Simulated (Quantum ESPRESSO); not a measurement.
# MnPSe3: which magnetic order is lowest

Does MnPSe3 prefer parallel or opposed moments, or none?

Program: Quantum ESPRESSO 7.5. Level of theory: PBE with U = 4 eV on Mn d (ortho-atomic projectors); plane waves with GBRV 1.5 PBE potentials, no spin-orbit coupling. Results are calculated unless marked as measured.

**Measured values to reproduce.**

“Local spin structure in the layered van der Waals materials MnPSxSe3-x” (2024, arxiv:2404.02328) reports for MnPSe3, layered rhombohedral, by neutron magnetic PDF (polycrystalline, solid-state reaction, 15 K): moment (ordered moment per Mn) 4.666 ± 0.149 μB [moment from magnetic PDF fit on powder].

### 1. The starting structure

It takes space group R-3 (No. 148, trigonal). The conventional cell has a = 6.400 Å, b = 6.400 Å, c = 20.716 Å, α = 90.00°, β = 90.00°, γ = 120.00°. Mn has 6 Se at 2.73 to 2.74 Å nearest. Nearest to P lie 3 Se at 2.19 Å and 1 P at 2.22 Å. Nearest to Se lie 1 P at 2.19 Å and 2 Mn at 2.73 to 2.74 Å. Farther neighbours and most contacts between anions are not listed.

As a file:

```cif
data_structure
_symmetry_space_group_name_H-M 'R-3:H'
_symmetry_Int_Tables_number 148
_cell_length_a 6.3996
_cell_length_b 6.3996
_cell_length_c 20.7165
_cell_angle_alpha 90.000
_cell_angle_beta 90.000
_cell_angle_gamma 120.000
_cell_volume 734.76
loop_
_atom_site_label
_atom_site_type_symbol
_atom_site_symmetry_multiplicity
_atom_site_Wyckoff_symbol
_atom_site_fract_x
_atom_site_fract_y
_atom_site_fract_z
_atom_site_occupancy
Mn1 Mn 6 c 0.66667 0.33333 0.16572 1
P1 P 6 c 0.33333 0.66667 0.22025 1
Se1 Se 18 f 0.33065 0.99556 0.08450 1
```

The cell comes from Materials Project 2023-11-01, a database of computed structures, and need not be the stable phase.

### 2. Run 1, typed as ferro ++

The signs are those of the starting moments on the seeded atoms, the atoms that are given a moment.

pw.in

```
&CONTROL
  calculation = 'scf'
  prefix = 'pwscf'
  outdir = './tmp'
  pseudo_dir = './pseudo'
  disk_io = 'nowf'
/
&SYSTEM
  ibrav = 0
  celldm(1) = 8
  nat = 10
  ntyp = 3
  ecutwfc = 40
  ecutrho = 280
  nbnd = 56
  occupations = 'smearing'
  smearing = 'fd'
  degauss = 0.00367493
  nspin = 2
  starting_magnetization(1) = 0.3
  starting_magnetization(2) = 0
  starting_magnetization(3) = 0
/
&ELECTRONS
  conv_thr = 2d-08
  electron_maxstep = 150
  mixing_beta = 0.3
/
ATOMIC_SPECIES
Mn     54.9380 mn_pbe_v1.5.uspp.F.UPF
P      30.9738 p_pbe_v1.5.uspp.F.UPF
Se     78.9710 se_pbe_v1.uspp.F.UPF
CELL_PARAMETERS alat
   0.7558385856790    0.4363836109003    1.6311873965189
  -0.7558385856790    0.4363836109003    1.6311873965189
   0.0000000000000   -0.8727672218006    1.6311873965189
ATOMIC_POSITIONS crystal
Mn      0.8323828600    0.8323828600    0.8323828600
Mn      0.1676171400    0.1676171400    0.1676171400
P       0.5535793900    0.5535793900    0.5535793900
P       0.4464206100    0.4464206100    0.4464206100
Se      0.4151439300    0.7494138000    0.0889330100
Se      0.0889330100    0.4151439300    0.7494138000
Se      0.7494138000    0.0889330100    0.4151439300
Se      0.5848560700    0.2505862000    0.9110669900
Se      0.9110669900    0.5848560700    0.2505862000
Se      0.2505862000    0.9110669900    0.5848560700
K_POINTS automatic
4 4 4 0 0 0
HUBBARD {ortho-atomic}
U Mn-3d 4.0000
```

Launch:

```bash
$ OMP_NUM_THREADS=1 mpirun -n 4 pw.x -nk 4 -in pw.in > pw.out
```

Output:

```text
Program PWSCF v.7.5 starts

     Message from routine setup:
     using ibrav=0 with symmetry is DISCOURAGED, use correct ibrav instead

     K-points division:     npool     =       4
     Subspace diagonalization in iterative solution of the eigenvalue problem:

     G-vector sticks info
     --------------------
     sticks:   dense  smooth     PW     G-vecs:    dense   smooth      PW
     Sum        3655    2079    593               130893    56513    8723

     Using Slab Decomposition

     bravais-lattice index     =            0
     lattice parameter (alat)  =       8.0000  a.u.
     unit-cell volume          =    1652.8086 (a.u.)^3
     number of atoms/cell      =           10
     number of atomic types    =            3
     number of electrons       =        76.00
     number of Kohn-Sham states=           56
     kinetic-energy cutoff     =      40.0000  Ry
     charge density cutoff     =     280.0000  Ry
     scf convergence threshold =      2.0E-08
     mixing beta               =       0.3000
     number of iterations used =            8  plain     mixing
     Exchange-correlation= SLA  PW   PBE  PBE
                           (   1   4   3   4   0   0   0)
     Hubbard projectors: ortho-atomic
     Hubbard parameters of DFT+U (Dudarev formulation) in eV:
     U(Mn-3d) =  4.0000

     Internal variables: lda_plus_u =T, lda_plus_u_kind = 0

     Internal variables: orbital_resolved =F, hub_pot_fix =F, apply_U = F

     celldm(1)=   8.000000  celldm(2)=   0.000000  celldm(3)=   0.000000
     celldm(4)=   0.000000  celldm(5)=   0.000000  celldm(6)=   0.000000

     crystal axes: (cart. coord. in units of alat)
               a(1) = (   0.755839   0.436384   1.631187 )
               a(2) = (  -0.755839   0.436384   1.631187 )
               a(3) = (   0.000000  -0.872767   1.631187 )

     reciprocal axes: (cart. coord. in units 2 pi/alat)
               b(1) = (  0.661517  0.381927  0.204350 )
               b(2) = ( -0.661517  0.381927  0.204350 )
               b(3) = ( -0.000000 -0.763854  0.204350 )

     PseudoPot. # 1 for Mn read from file:
     mn_pbe_v1.5.uspp.F.UPF
     Pseudo is Ultrasoft + core correction, Zval = 15.0
     Generated by new atomic code, or converted to UPF format
     Using radial grid of  859 points,  6 beta functions with:
                l(1) =   0
                l(2) =   0
                l(3) =   1
                l(4) =   1
                l(5) =   2
                l(6) =   2
     Q(r) pseudized with  8 coefficients,  rinner =    0.950   0.950   0.950
                                                       0.950   0.950

     PseudoPot. # 2 for P  read from file:
     p_pbe_v1.5.uspp.F.UPF
     Pseudo is Ultrasoft + core correction, Zval =  5.0
     Generated by new atomic code, or converted to UPF format
     Using radial grid of  903 points,  6 beta functions with:
                l(1) =   0
                l(2) =   0
                l(3) =   1
                l(4) =   1
                l(5) =   2
                l(6) =   2
     Q(r) pseudized with  8 coefficients,  rinner =    1.300   1.300   1.300
                                                       1.300   1.300

     PseudoPot. # 3 for Se read from file:
     se_pbe_v1.uspp.F.UPF
     Pseudo is Ultrasoft + core correction, Zval =  6.0
     Generated by new atomic code, or converted to UPF format
     Using radial grid of  877 points,  6 beta functions with:
                l(1) =   0
                l(2) =   0
                l(3) =   1
                l(4) =   1
                l(5) =   2
                l(6) =   2
     Q(r) pseudized with  8 coefficients,  rinner =    1.300   1.300   1.300
                                                       1.300   1.300

     atomic species   valence    mass     pseudopotential
     Mn               15.00    54.93800     Mn( 1.00)
     P                 5.00    30.97380     P ( 1.00)
     Se                6.00    78.97100     Se( 1.00)

     Starting magnetic structure
     atomic species   magnetization
     Mn              0.300
     P               0.000
     Se              0.000

      6 Sym. Ops., with inversion, found

   Cartesian axes

     site n.     atom                  positions (alat units)
         1        Mn     tau(   1) = (   0.0000000  -0.0000000   4.0733173  )
         2        Mn     tau(   2) = (  -0.0000000   0.0000000   0.8202449  )
         3        P      tau(   3) = (   0.0000000  -0.0000000   2.7089752  )
         4        P      tau(   4) = (  -0.0000000   0.0000000   2.1845870  )
         5        Se     tau(   5) = (  -0.2526541   0.4305761   2.0446783  )
         6        Se     tau(   6) = (  -0.2465628  -0.4340929   2.0446783  )
         7        Se     tau(   7) = (   0.4992169   0.0035168   2.0446783  )
         8        Se     tau(   8) = (   0.2526541  -0.4305761   2.8488839  )
         9        Se     tau(   9) = (   0.2465628   0.4340929   2.8488839  )
        10        Se     tau(  10) = (  -0.4992169  -0.0035168   2.8488839  )

     number of k points=    14  Fermi-Dirac smearing, width (Ry)=  0.0037
                       cart. coord. in units 2pi/alat
        k(    1) = (   0.0000000   0.0000000   0.0000000), wk =   0.0156250
        k(    2) = (  -0.0000000  -0.1909635   0.0510875), wk =   0.0937500
        k(    3) = (   0.0000000   0.3819270  -0.1021751), wk =   0.0468750
        k(    4) = (  -0.1653792  -0.0954817   0.1021751), wk =   0.0937500
        k(    5) = (  -0.1653792   0.4774087  -0.0510875), wk =   0.0937500
        [... 9 further k-points ...]

     Dense  grid:   130893 G-vectors     FFT dimensions: (  80,  80,  80)

     Smooth grid:    56513 G-vectors     FFT dimensions: (  60,  60,  60)

     Check: negative core charge=   -0.000012
     Generating pointlists ...
     new r_m :   0.2665 (alat units)  2.1318 (a.u.) for type    1
     new r_m :   0.2139 (alat units)  1.7109 (a.u.) for type    2
     new r_m :   0.2139 (alat units)  1.7109 (a.u.) for type    3

     Initial potential from superposition of free atoms

     starting charge      74.9991, renormalised to      76.0000

     STARTING HUBBARD OCCUPATIONS:

     =================== HUBBARD OCCUPATIONS ===================
     ------------------------ ATOM    1 ------------------------
     Tr[ns(  1)] (up, down, total) =   5.00000  0.00000  5.00000
     Atomic magnetic moment for atom   1 =   5.00000
     [... lines left out ...]
     ------------------------ ATOM    2 ------------------------
     Tr[ns(  2)] (up, down, total) =   5.00000  0.00000  5.00000
     Atomic magnetic moment for atom   2 =   5.00000
     [... lines left out ...]
     Number of occupied Hubbard levels =   10.0000

     Atomic wfc used for Hubbard projectors are orthogonalized

     Starting wfcs are   58 randomized atomic wfcs

     Self-consistent Calculation

     iteration #  1     ecut=    40.00 Ry     beta= 0.30
     Davidson diagonalization with overlap
     ethr =  1.00E-02,  avg # of iterations =  4.5

     =================== HUBBARD OCCUPATIONS ===================
     ------------------------ ATOM    1 ------------------------
     Tr[ns(  1)] (up, down, total) =   4.95592  0.21516  5.17108
     Atomic magnetic moment for atom   1 =   4.74076
     [... lines left out ...]
     ------------------------ ATOM    2 ------------------------
     Tr[ns(  2)] (up, down, total) =   4.95592  0.21516  5.17108
     Atomic magnetic moment for atom   2 =   4.74076
     [... lines left out ...]
     Number of occupied Hubbard levels =   10.3422

     Threshold (ethr) on eigenvalues was too large:
     Diagonalizing with lowered threshold

     Davidson diagonalization with overlap
     ethr =  4.97E-04,  avg # of iterations =  2.6

     total energy              =    -715.09062714 Ry
     estimated scf accuracy    <       0.38390215 Ry

     total magnetization       =    10.00 Bohr mag/cell
     absolute magnetization    =    10.00 Bohr mag/cell

     iteration #  2     ecut=    40.00 Ry     beta= 0.30
     Davidson diagonalization with overlap
     ethr =  5.05E-04,  avg # of iterations =  2.8

     total energy              =    -715.13851788 Ry
     estimated scf accuracy    <       0.07949549 Ry

     total magnetization       =    10.00 Bohr mag/cell
     absolute magnetization    =    10.00 Bohr mag/cell

     iteration #  3     ecut=    40.00 Ry     beta= 0.30
     Davidson diagonalization with overlap
     ethr =  1.05E-04,  avg # of iterations =  5.9

     total energy              =    -715.15024621 Ry
     estimated scf accuracy    <       0.02620309 Ry

     total magnetization       =    10.00 Bohr mag/cell
     absolute magnetization    =    10.01 Bohr mag/cell

     [... further iterations left out ...]

     iteration #  8     ecut=    40.00 Ry     beta= 0.30
     Davidson diagonalization with overlap
     ethr =  1.63E-08,  avg # of iterations =  4.8

     negative rho (up, down):  0.000E+00 5.827E-04

     total energy              =    -715.15484325 Ry
     estimated scf accuracy    <       0.00000159 Ry

     total magnetization       =    10.00 Bohr mag/cell
     absolute magnetization    =    10.02 Bohr mag/cell

     iteration #  9     ecut=    40.00 Ry     beta= 0.30
     Davidson diagonalization with overlap
     ethr =  2.09E-09,  avg # of iterations =  3.8

     negative rho (up, down):  0.000E+00 5.831E-04

     total energy              =    -715.15484442 Ry
     estimated scf accuracy    <       0.00000011 Ry

     total magnetization       =    10.00 Bohr mag/cell
     absolute magnetization    =    10.02 Bohr mag/cell

     iteration # 10     ecut=    40.00 Ry     beta= 0.30
     Davidson diagonalization with overlap
     ethr =  1.46E-10,  avg # of iterations =  5.6

     negative rho (up, down):  0.000E+00 5.818E-04

     total energy              =    -715.15484464 Ry
     estimated scf accuracy    <       0.00000007 Ry

     total magnetization       =    10.00 Bohr mag/cell
     absolute magnetization    =    10.02 Bohr mag/cell

     iteration # 11     ecut=    40.00 Ry     beta= 0.30
     Davidson diagonalization with overlap
     ethr =  9.79E-11,  avg # of iterations =  2.4

     negative rho (up, down):  0.000E+00 5.810E-04

     Magnetic moment per site  (integrated on atomic sphere of radius R)
     atom   1 (R=0.266)  charge= 13.3300  magn=  4.5189
     atom   2 (R=0.266)  charge= 13.3300  magn=  4.5189
     atom   3 (R=0.214)  charge=  2.4296  magn=  0.0241
     atom   4 (R=0.214)  charge=  2.4296  magn=  0.0241
     atom   5 (R=0.214)  charge=  2.8591  magn=  0.0208
     atom   6 (R=0.214)  charge=  2.8591  magn=  0.0208
     atom   7 (R=0.214)  charge=  2.8591  magn=  0.0208
     atom   8 (R=0.214)  charge=  2.8591  magn=  0.0208
     atom   9 (R=0.214)  charge=  2.8591  magn=  0.0208
     atom  10 (R=0.214)  charge=  2.8591  magn=  0.0208

     End of self-consistent calculation

     =================== HUBBARD OCCUPATIONS ===================
     ------------------------ ATOM    1 ------------------------
     Tr[ns(  1)] (up, down, total) =   4.97418  0.28395  5.25814
     Atomic magnetic moment for atom   1 =   4.69023
     [... lines left out ...]
     ------------------------ ATOM    2 ------------------------
     Tr[ns(  2)] (up, down, total) =   4.97418  0.28395  5.25814
     Atomic magnetic moment for atom   2 =   4.69023
     [... lines left out ...]
     Number of occupied Hubbard levels =   10.5163

     [... lines left out ...]
     the Fermi energy is     6.3646 ev

!    total energy              =    -715.15484473 Ry
     estimated scf accuracy    <          1.8E-09 Ry
     smearing contrib. (-TS)   =      -0.00000005 Ry
     internal energy E=F+TS    =    -715.15484469 Ry

     The total energy is F=E-TS. E is the sum of the following terms:
     one-electron contribution =    -418.98800701 Ry
     hartree contribution      =     235.04358902 Ry
     xc contribution           =    -243.65791351 Ry
     ewald contribution        =    -287.63543628 Ry
     Hubbard energy            =       0.08292310 Ry

     total magnetization       =    10.00 Bohr mag/cell
     absolute magnetization    =    10.03 Bohr mag/cell

     convergence has been achieved in  11 iterations

=------------------------------------------------------------------------------=
   JOB DONE.
=------------------------------------------------------------------------------=
```

Elapsed: 72 s, on 4 MPI ranks of Intel Xeon 6975P-C (Granite Rapids), shared host; peak memory 1.4 GiB; 4.8 min of CPU time.

Spin moment in the atom's sphere by atom:

```
atom  spin moment in the atom's sphere (μB)
 Mn1                                   4.52
 Mn2                                   4.52
  P3                                   0.02
  P4                                   0.02
 Se5                                   0.02
 Se6                                   0.02
 Se7                                   0.02
 Se8                                   0.02
 Se9                                   0.02
Se10                                   0.02
```

Numbers from this step:

```yaml
smearing_term_ts: 6.44e-7 eV
magnetization: 10 μB
absolute_magnetization: 10.03 μB
final_state: ferromagnetic
```

[end of part 1 of 2]

[Logs and program files are shortened in this print: banners, set-up blocks, solver, clock and traceback lines can be left out without a mark of their own.]

[Logs are printed without paths, hosts, clocks, repeated set-up lines and the standing remarks that a program may print on its own settings, such as how far it seeks lower states.]

[Hosts, paths, dates, database ids (printed as entryN), source tags and the programs' standing remarks are cut or masked in the printed files.]

[Where a cell is said to come from a database of computed structures, the database is the Materials Project.]
